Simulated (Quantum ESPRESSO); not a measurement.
# NaF (Villiaumite): band edges, effective masses and transport, part 3 of 4

Wanted: the gap, valleys, effective masses and constant-relaxation-time transport of NaF (Villiaumite).

Quantum ESPRESSO 7.5; DFT PBEsol, scalar-relativistic, plane waves, PseudoDojo norm-conserving pseudopotentials.

So far, gap on the ground-state mesh (eV): step 2 (a first look on a coarse mesh) 6.18.

## Step 4: Bands over the whole zone

A mesh of 24×24×24 points at fixed density shows where the extrema lie and feeds the interpolation.

File nscf.in:

```
&CONTROL
  verbosity = 'high'
  calculation = 'nscf'
  prefix      = 'x'
  outdir      = './tmp'
  pseudo_dir  = './pseudo'
/
&SYSTEM
  nbnd = 16
  ibrav       = 0
  nat         = 2
  ntyp        = 2
  ecutwfc     = 88.0
  occupations = 'fixed'
/
&ELECTRONS
  diago_full_acc = .true.
  diago_thr_init = 1.0d-9
  conv_thr         = 1.0d-12
  mixing_beta      = 0.7
  electron_maxstep = 100
/
ATOMIC_SPECIES
 Na     22.9898  Na.upf
 F      18.9984  F.upf
CELL_PARAMETERS angstrom
     0.000000000    2.320000000    2.320000000
     2.320000000    0.000000000    2.320000000
     2.320000000    2.320000000    0.000000000
ATOMIC_POSITIONS crystal
 Na     0.000000000   0.000000000   0.000000000
 F      0.500000000   0.500000000   0.500000000
K_POINTS automatic
 24 24 24 0 0 0
```

On the command line:

```
$ OMP_NUM_THREADS=1 mpirun -n 4 pw.x -nk 4 -in nscf.in > nscf.out
```

What it wrote:

```text
[banner, memory and clock lines left out]
Program PWSCF v.7.5

     Atomic positions and unit cell read from directory:
     ./tmp/x.save/

     Message from routine setup:
     using ibrav=0 with symmetry is DISCOURAGED, use correct ibrav instead

     G-vector sticks info

     bravais-lattice index     =            0
     lattice parameter (alat)  =       6.2001  a.u.
     unit-cell volume          =     168.5352 (a.u.)^3
     number of atoms/cell      =            2
     number of atomic types    =            2
     number of electrons       =        16.00
     number of Kohn-Sham states=           16
     kinetic-energy cutoff     =      88.0000  Ry
     charge density cutoff     =     352.0000  Ry
     Exchange-correlation= PBESOL
                           (   1   4  10   8   0   0   0)

     celldm(1)=   6.200145  celldm(2)=   0.000000  celldm(3)=   0.000000
     celldm(4)=   0.000000  celldm(5)=   0.000000  celldm(6)=   0.000000

     crystal axes: (cart. coord. in units of alat)
               a(1) = (   0.000000   0.707107   0.707107 )
               a(2) = (   0.707107   0.000000   0.707107 )
               a(3) = (   0.707107   0.707107   0.000000 )

     reciprocal axes: (cart. coord. in units 2 pi/alat)
               b(1) = ( -0.707107  0.707107  0.707107 )
               b(2) = (  0.707107 -0.707107  0.707107 )
               b(3) = (  0.707107  0.707107 -0.707107 )

     PseudoPot. # 1 for Na read from file:
     ./pseudo/Na.upf
     Pseudo is Norm-conserving, Zval =  9.0
     Using radial grid of 2016 points,  4 beta functions with:
                l(1) =   0
                l(2) =   0
                l(3) =   1
                l(4) =   1

     PseudoPot. # 2 for F  read from file:
     ./pseudo/F.upf
     Pseudo is Norm-conserving + core correction, Zval =  7.0
     Using radial grid of  832 points,  5 beta functions with:
                l(1) =   0
                l(2) =   0
                l(3) =   1
                l(4) =   1
                l(5) =   2

     atomic species   valence    mass     pseudopotential
     Na                9.00    22.98980     Na( 1.00)
     F                 7.00    18.99840     F ( 1.00)

     48 Sym. Ops., with inversion, found

   Cartesian axes

     site n.     atom                  positions (alat units)
         1        Na     tau(   1) = (   0.0000000   0.0000000   0.0000000  )
         2        F      tau(   2) = (   0.7071068   0.7071068   0.7071068  )

   Crystallographic axes

     site n.     atom                  positions (cryst. coord.)
         1        Na     tau(   1) = (  0.0000000  0.0000000  0.0000000  )
         2        F      tau(   2) = (  0.5000000  0.5000000  0.5000000  )

     number of k points=   413
                       cart. coord. in units 2pi/alat
        k(    1) = (   0.0000000   0.0000000   0.0000000), wk =   0.0001447
        k(    2) = (   0.0294628   0.0294628  -0.0294628), wk =   0.0011574
        k(    3) = (   0.0589256   0.0589256  -0.0589256), wk =   0.0011574
        k(    4) = (   0.0883883   0.0883883  -0.0883883), wk =   0.0011574
        k(    5) = (   0.1178511   0.1178511  -0.1178511), wk =   0.0011574
        k(    6) = (   0.1473139   0.1473139  -0.1473139), wk =   0.0011574
        [...]

                       cryst. coord.
        k(    1) = (   0.0000000   0.0000000   0.0000000), wk =   0.0001447
        k(    2) = (   0.0000000   0.0000000   0.0416667), wk =   0.0011574
        k(    3) = (   0.0000000   0.0000000   0.0833333), wk =   0.0011574
        k(    4) = (   0.0000000   0.0000000   0.1250000), wk =   0.0011574
        k(    5) = (   0.0000000   0.0000000   0.1666667), wk =   0.0011574
        k(    6) = (  -0.0000000  -0.0000000   0.2083333), wk =   0.0011574
        [...]

     Dense  grid:    18883 G-vectors     FFT dimensions: (  40,  40,  40)

     Dynamical RAM for                 wfc:       0.57 MB

     Dynamical RAM for     wfc (w. buffer):       0.57 MB

     Dynamical RAM for           str. fact:       0.58 MB

     Dynamical RAM for           local pot:       0.00 MB

     Dynamical RAM for          nlocal pot:       0.75 MB

     Dynamical RAM for                qrad:       2.15 MB

     Dynamical RAM for          rho,v,vnew:       2.33 MB

     Dynamical RAM for           G-vectors:       1.22 MB

     Dynamical RAM for          h,s,v(r/c):       0.05 MB

     Dynamical RAM for          <psi|beta>:       0.01 MB

     Dynamical RAM for                 psi:       1.15 MB

     Dynamical RAM for                hpsi:       1.15 MB

     Dynamical RAM for      wfcinit/wfcrot:       1.15 MB

     The potential is recalculated from file :
     ./tmp/x.save/charge-density

     Starting wfcs are    9 randomized atomic wfcs +    7 random wfcs

     Band Structure Calculation
     Davidson diagonalization with overlap

     Computing kpt #:     1  of   104 on this pool

     Computing kpt #:     2  of   104 on this pool

     Computing kpt #:     3  of   104 on this pool

     Computing kpt #:     4  of   104 on this pool

     Computing kpt #:     5  of   104 on this pool

     Computing kpt #:     6  of   104 on this pool

     Computing kpt #:     7  of   104 on this pool

     Computing kpt #:     8  of   104 on this pool

     Computing kpt #:     9  of   104 on this pool

     Computing kpt #:    10  of   104 on this pool

     Computing kpt #:    11  of   104 on this pool

     Computing kpt #:    12  of   104 on this pool

     Computing kpt #:    13  of   104 on this pool

     Computing kpt #:    14  of   104 on this pool

     Computing kpt #:    15  of   104 on this pool

     Computing kpt #:    16  of   104 on this pool

[...]
Computing kpt #:    97  of   104 on this pool

     Computing kpt #:    98  of   104 on this pool

     Computing kpt #:    99  of   104 on this pool

     Computing kpt #:   100  of   104 on this pool

     Computing kpt #:   101  of   104 on this pool

     Computing kpt #:   102  of   104 on this pool

     Computing kpt #:   103  of   104 on this pool

     Computing kpt #:   104  of   104 on this pool

     ethr =  1.00E-09,  avg # of iterations = 20.8

     End of band structure calculation

          k = 0.0000 0.0000 0.0000 (  2397 PWs)   bands (ev):

   -45.9631 -18.1676 -18.0149 -18.0149 -18.0149   0.8129   0.8129   0.8129
     6.9931  19.7136  19.7136  19.7136  22.3519  24.8000  24.8000  27.4424

          k = 0.0295 0.0295-0.0295 (  2361 PWs)   bands (ev):

   -45.9629 -18.2203 -18.0151 -18.0151 -17.9600   0.7763   0.8085   0.8085
     7.0576  19.3808  19.7410  19.7410  22.7210  24.7077  24.7077  27.4433

          k = 0.0589 0.0589-0.0589 (  2349 PWs)   bands (ev):

   -45.9622 -18.3096 -18.0157 -18.0157 -17.8642   0.6722   0.7956   0.7956
     7.2447  18.6861  19.8210  19.8210  23.4965  24.4776  24.4776  27.4742

          k = 0.0884 0.0884-0.0884 (  2340 PWs)   bands (ev):

   -45.9611 -18.4004 -18.0167 -18.0167 -17.7629   0.5154   0.7751   0.7751
     7.5385  17.9182  19.9467  19.9467  24.1923  24.1923  24.2896  27.6331

     [... levels at further points cut ...]
          k =-0.7071 0.3536 0.0000 (  2352 PWs)   bands (ev):

   -45.9455 -18.4459 -18.1119 -18.1119 -17.5079  -0.0663  -0.0663   0.2419
    13.8530  13.8530  15.9406  17.5780  24.1705  24.1705  27.6029  28.8760

     highest occupied, lowest unoccupied level (ev):     0.8129    6.9931

     XML data file, pseudopotentials, collected wavefunctions
```

The job ended after 29 s (4 MPI ranks of Arm Neoverse V1, shared host; peak memory 0.08 GiB; 1.9 min of CPU time).

Numbers from this step:

```
gap on the band mesh : 6.180 eV
```

## Step 5: Curvature at the band edges

Central differences along 13 directions give the curvature at each extremum. Two step lengths are used, which the caption names.

bands.in, as its differences from nscf.in of step 4:

```diff
@@ -2,3 +2,3 @@
   verbosity = 'high'
-  calculation = 'nscf'
+  calculation = 'bands'
   prefix      = 'x'
@@ -32,3 +32,12 @@
  F      0.500000000   0.500000000   0.500000000
-K_POINTS automatic
- 24 24 24 0 0 0
+K_POINTS crystal
+ 106
+   0.000000000  0.000000000  0.000000000 1
+   0.000000000  0.002953916  0.002953916 1
+   0.002953916  0.000000000  0.002953916 1
+   0.002953916  0.002953916  0.000000000 1
+   0.002088734  0.002088734  0.004177468 1
+  -0.002088734  0.002088734  0.000000000 1
+   0.002088734  0.004177468  0.002088734 1
+  -0.002088734  0.000000000  0.002088734 1
+      [... 98 more points cut here ...]
```

On the command line:

```
$ OMP_NUM_THREADS=1 mpirun -n 4 pw.x -nk 4 -in bands.in > bands.out
```

What it wrote:

```text
[banner, memory and clock lines left out]
Program PWSCF v.7.5

     Atomic positions and unit cell read from directory:
     ./tmp/x.save/

     Message from routine setup:
     using ibrav=0 with symmetry is DISCOURAGED, use correct ibrav instead

     G-vector sticks info

     bravais-lattice index     =            0
     lattice parameter (alat)  =       6.2001  a.u.
     unit-cell volume          =     168.5352 (a.u.)^3
     number of atoms/cell      =            2
     number of atomic types    =            2
     number of electrons       =        16.00
     number of Kohn-Sham states=           16
     kinetic-energy cutoff     =      88.0000  Ry
     charge density cutoff     =     352.0000  Ry
     Exchange-correlation= PBESOL
                           (   1   4  10   8   0   0   0)

     celldm(1)=   6.200145  celldm(2)=   0.000000  celldm(3)=   0.000000
     celldm(4)=   0.000000  celldm(5)=   0.000000  celldm(6)=   0.000000

     crystal axes: (cart. coord. in units of alat)
               a(1) = (   0.000000   0.707107   0.707107 )
               a(2) = (   0.707107   0.000000   0.707107 )
               a(3) = (   0.707107   0.707107   0.000000 )

     reciprocal axes: (cart. coord. in units 2 pi/alat)
               b(1) = ( -0.707107  0.707107  0.707107 )
               b(2) = (  0.707107 -0.707107  0.707107 )
               b(3) = (  0.707107  0.707107 -0.707107 )

     PseudoPot. # 1 for Na read from file:
     ./pseudo/Na.upf
     Pseudo is Norm-conserving, Zval =  9.0
     Using radial grid of 2016 points,  4 beta functions with:
                l(1) =   0
                l(2) =   0
                l(3) =   1
                l(4) =   1

     PseudoPot. # 2 for F  read from file:
     ./pseudo/F.upf
     Pseudo is Norm-conserving + core correction, Zval =  7.0
     Using radial grid of  832 points,  5 beta functions with:
                l(1) =   0
                l(2) =   0
                l(3) =   1
                l(4) =   1
                l(5) =   2

     atomic species   valence    mass     pseudopotential
     Na                9.00    22.98980     Na( 1.00)
     F                 7.00    18.99840     F ( 1.00)

     48 Sym. Ops., with inversion, found

   Cartesian axes

     site n.     atom                  positions (alat units)
         1        Na     tau(   1) = (   0.0000000   0.0000000   0.0000000  )
         2        F      tau(   2) = (   0.7071068   0.7071068   0.7071068  )

   Crystallographic axes

     site n.     atom                  positions (cryst. coord.)
         1        Na     tau(   1) = (  0.0000000  0.0000000  0.0000000  )
         2        F      tau(   2) = (  0.5000000  0.5000000  0.5000000  )

     number of k points=   106
                       cart. coord. in units 2pi/alat
        k(    1) = (   0.0000000   0.0000000   0.0000000), wk =   0.0188679
        k(    2) = (   0.0041775   0.0000000  -0.0000000), wk =   0.0188679
        k(    3) = (   0.0000000   0.0041775  -0.0000000), wk =   0.0188679
        k(    4) = (  -0.0000000   0.0000000   0.0041775), wk =   0.0188679
        k(    5) = (   0.0029539   0.0029539   0.0000000), wk =   0.0188679
        k(    6) = (   0.0029539  -0.0029539   0.0000000), wk =   0.0188679
        [...]

                       cryst. coord.
        k(    1) = (   0.0000000   0.0000000   0.0000000), wk =   0.0188679
        k(    2) = (   0.0000000   0.0029539   0.0029539), wk =   0.0188679
        k(    3) = (   0.0029539   0.0000000   0.0029539), wk =   0.0188679
        k(    4) = (   0.0029539   0.0029539   0.0000000), wk =   0.0188679
        k(    5) = (   0.0020887   0.0020887   0.0041775), wk =   0.0188679
        k(    6) = (  -0.0020887   0.0020887   0.0000000), wk =   0.0188679
        [...]

     Dense  grid:    18883 G-vectors     FFT dimensions: (  40,  40,  40)

     Dynamical RAM for                 wfc:       0.57 MB

     Dynamical RAM for     wfc (w. buffer):       0.57 MB

     Dynamical RAM for           str. fact:       0.58 MB

     Dynamical RAM for           local pot:       0.00 MB

     Dynamical RAM for          nlocal pot:       0.75 MB

     Dynamical RAM for                qrad:       2.15 MB

     Dynamical RAM for          rho,v,vnew:       2.33 MB

     Dynamical RAM for           G-vectors:       1.22 MB

     Dynamical RAM for          h,s,v(r/c):       0.05 MB

     Dynamical RAM for          <psi|beta>:       0.01 MB

     Dynamical RAM for                 psi:       1.15 MB

     Dynamical RAM for                hpsi:       1.15 MB

     Dynamical RAM for      wfcinit/wfcrot:       1.15 MB

     The potential is recalculated from file :
     ./tmp/x.save/charge-density

     Starting wfcs are    9 randomized atomic wfcs +    7 random wfcs

     Band Structure Calculation
     Davidson diagonalization with overlap

     Computing kpt #:     1  of    27 on this pool

     Computing kpt #:     2  of    27 on this pool

     Computing kpt #:     3  of    27 on this pool

     Computing kpt #:     4  of    27 on this pool

     Computing kpt #:     5  of    27 on this pool

     Computing kpt #:     6  of    27 on this pool

     Computing kpt #:     7  of    27 on this pool

     Computing kpt #:     8  of    27 on this pool

     Computing kpt #:     9  of    27 on this pool

     Computing kpt #:    10  of    27 on this pool

     Computing kpt #:    11  of    27 on this pool

     Computing kpt #:    12  of    27 on this pool

     Computing kpt #:    13  of    27 on this pool

     Computing kpt #:    14  of    27 on this pool

     Computing kpt #:    15  of    27 on this pool

     Computing kpt #:    16  of    27 on this pool

[...]
Computing kpt #:    20  of    27 on this pool

     Computing kpt #:    21  of    27 on this pool

     Computing kpt #:    22  of    27 on this pool

     Computing kpt #:    23  of    27 on this pool

     Computing kpt #:    24  of    27 on this pool

     Computing kpt #:    25  of    27 on this pool

     Computing kpt #:    26  of    27 on this pool

     Computing kpt #:    27  of    27 on this pool

     ethr =  1.00E-09,  avg # of iterations = 30.3

     End of band structure calculation

          k = 0.0000 0.0000 0.0000 (  2397 PWs)   bands (ev):

   -45.9631 -18.1676 -18.0149 -18.0149 -18.0149   0.8129   0.8129   0.8129
     6.9931  19.7136  19.7136  19.7136  22.3519  24.8000  24.8000  27.4424

          k = 0.0042 0.0000-0.0000 (  2397 PWs)   bands (ev):

   -45.9631 -18.1681 -18.0149 -18.0149 -18.0144   0.8126   0.8128   0.8128
     6.9936  19.7113  19.7137  19.7137  22.3547  24.7985  24.8002  27.4431

          k = 0.0000 0.0042-0.0000 (  2397 PWs)   bands (ev):

   -45.9631 -18.1681 -18.0149 -18.0149 -18.0144   0.8126   0.8128   0.8128
     6.9936  19.7113  19.7137  19.7137  22.3547  24.7985  24.8002  27.4429

          k =-0.0000 0.0000 0.0042 (  2397 PWs)   bands (ev):

   -45.9631 -18.1681 -18.0149 -18.0149 -18.0144   0.8126   0.8128   0.8128
     6.9936  19.7113  19.7137  19.7137  22.3547  24.7985  24.8002  27.4428

     [... levels at further points cut ...]
          k = 0.0090-0.0090-0.0090 (  2373 PWs)   bands (ev):

   -45.9631 -18.1741 -18.0149 -18.0149 -18.0082   0.8094   0.8125   0.8125
     6.9992  19.6781  19.7162  19.7162  22.3910  24.7909  24.7909  27.4424

     XML data file, pseudopotentials, collected wavefunctions
```

It took 8.8 s on 4 MPI ranks; peak memory 0.09 GiB.

Numbers from this step:

```yaml
gap: 6.180 eV
least_direct_gap_at_the_extrema: 6.180 eV
```

Principal masses from central differences at 0.008 and 0.03 1/Å; none where several bands meet, where no mass tensor could be fitted or where the gap at the point is too small for a parabola; 0.04 and 0.08 1/Å away from Γ, extrapolated to zero step, since the plane-wave count jumps with k. Band extrema:

| band | point | k1 | k2 | k3 | valleys in the zone | degeneracy | E - E_VBM (eV) | direct gap there (eV) | m1 (m_e) | m2 (m_e) | m3 (m_e) | DOS mass of one valley (m_e) | conductivity mass (m_e) | non-parabolicity (1/eV) |
| --- | --- | --- | --- | --- | --- | --- | --- | --- | --- | --- | --- | --- | --- | --- |
| conduction | Γ | 0 | 0 | 0 | 1 | 1 | 6.18 | 6.18 | 0.56 | 0.56 | 0.56 | 0.56 | 0.56 | - |
| valence | Γ | 0 | 0 | 0 | 1 | 3 | 0 | 6.18 | - | - | - | - | - | - |

Cartesian directions of the cell. Directional masses, by row:

| band | point | branch from the edge | offset from the edge (eV) | m along 100 (m_e) | m along 010 (m_e) | m along 001 (m_e) | m along 110 (m_e) | m along 101 (m_e) | m along 011 (m_e) | m along 111 (m_e) |
| --- | --- | --- | --- | --- | --- | --- | --- | --- | --- | --- |
| conduction | Γ | 1 | 0 | 0.56 | 0.56 | 0.56 | 0.56 | 0.56 | 0.56 | 0.56 |
| valence | Γ | 1 | 0 | 6.26 | 6.26 | 6.26 | 9.71 | 9.71 | 9.71 | 8.21 |
| valence | Γ | 2 | 0 | 6.26 | 6.26 | 6.26 | 6.26 | 6.26 | 6.26 | 8.21 |
| valence | Γ | 3 | 0 | 1.06 | 1.06 | 1.06 | 1 | 1 | 1 | 0.982 |

The band alignment (eV, zero at the valence-band maximum):

|  | energy (eV) |
| --- | --- |
| conduction Γ | 6.18 |
| valence Γ | 0.00 |
| valence Γ | 0.00 |
| valence Γ | 0.00 |

The refined gap is 6.180 eV, within a few meV of the value on the ground-state mesh. The valence top is threefold here, which spin–orbit coupling would split.

[end of part 3 of 4]

[Launcher and loader lines and one remark on files are left out of these logs.]

[Logs are printed without paths, hosts, clocks, repeated set-up lines and the standing remarks that a program may print on its own settings, such as how far it seeks lower states.]

[Hosts, paths, dates, database ids (printed as entryN), source tags and the programs' standing remarks are cut or masked in the printed files.]
